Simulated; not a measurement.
## Magnetic state of GdGeRh from several starts: cost of one run

PBEsol with U = 6 eV on Gd f; plane-wave spin-polarised DFT, collinear, default PAW files, self-consistent single point. The cell holds 12 atoms.

Contents of input.yaml:

```yaml
crystal:
  lattice:
    - [4.35392841, 0.0, 0.0]
    - [0.0, 7.4844926305, 0.0]
    - [0.0, 0.0, 7.0298558805]
  atoms:
    - { symbol: Gd, position: [0.0, 0.05629153, 0.49598461], spin: 7.0 }
    - { symbol: Gd, position: [0.0, 0.94370848, 0.99598461], spin: -7.0 }
    - { symbol: Gd, position: [0.5, 0.44369899, 0.50401828], spin: 7.0 }
[... 3 atom lines left out ...]
    - { symbol: Ge, position: [0.5, 0.14716711, 0.20601681] }
    - { symbol: Ge, position: [0.5, 0.85283289, 0.70601681] }
    - { symbol: Rh, position: [0.0, 0.3198983, 0.1542733] }
    - { symbol: Rh, position: [0.0, 0.6801017, 0.6542733] }
    - { symbol: Rh, position: [0.5, 0.18009133, 0.84572269] }
    - { symbol: Rh, position: [0.5, 0.81990868, 0.34572269] }
magnetization:
  spin_polarized: true
kpoints:
  mp_grid: { grid: [8, 6, 6] }
hamiltonian:
  xc: pbesol
  hubbard: { sites: [{ species: Gd, l: f, u_eff: 6.0 }] }
scf:
  occupations: { method: fermi_dirac, width: 0.15 }
  lower_state_search: "off"
checkpoint:
  write: ground.run
  compress: false
  write_wavefunctions: false
  write_every: 100000
```

Started as:

```sh
dft run input.yaml --threads 8 --pin off --max-ram 16384MiB --backend cpu --events-out ev --progress --plain --runs-dir out
```

The cutoff in use is 420 eV. For reference, a run of the same kind (24 atoms, 56 k-points, 269 bands, 8,995 plane waves and two spins; 17 SCF cycles) took 7.7 min and 11 GiB on the same hardware.

**Question.** How long does this run take on 8 threads of Arm Neoverse N1, shared host, and how much memory does it need?

A cutoff of 420 eV is a sphere of radius 10.5 Å⁻¹, so a cell of 229 Å³ holds about V·G³/6π² = 4,477 plane waves. Symmetry cuts the 8×6×6 mesh from 288 to 100 points. The run has 100 k-points, 135 bands, 4,513 plane waves and two spins. Taking the work of a cycle as k-points × spins × bands × plane waves, that is 0.45 times the reference, or 3.5 min at the reference's 17 cycles. The run needed 18 SCF cycles, which makes it about 3.7 min. One copy of the wavefunctions takes 1.8 GiB at 16 bytes a coefficient, against 4 GiB in the reference; grids, projectors and work arrays come on top. Measured: about 4.8 min, with a peak of 5.5 GiB. The run took longer than this simple count says.

[Logs and program files are shortened in this print: banners, set-up blocks, solver, clock and traceback lines can be left out without a mark of their own.]

[Logs are printed without paths, hosts, clocks, repeated set-up lines and the standing remarks that a program may print on its own settings, such as how far it seeks lower states.]

[Hosts, paths, dates, database ids (printed as entryN), source tags and the programs' standing remarks are cut or masked in the printed files.]

[Where a cell is said to come from a database of computed structures, the database is the Materials Project.]
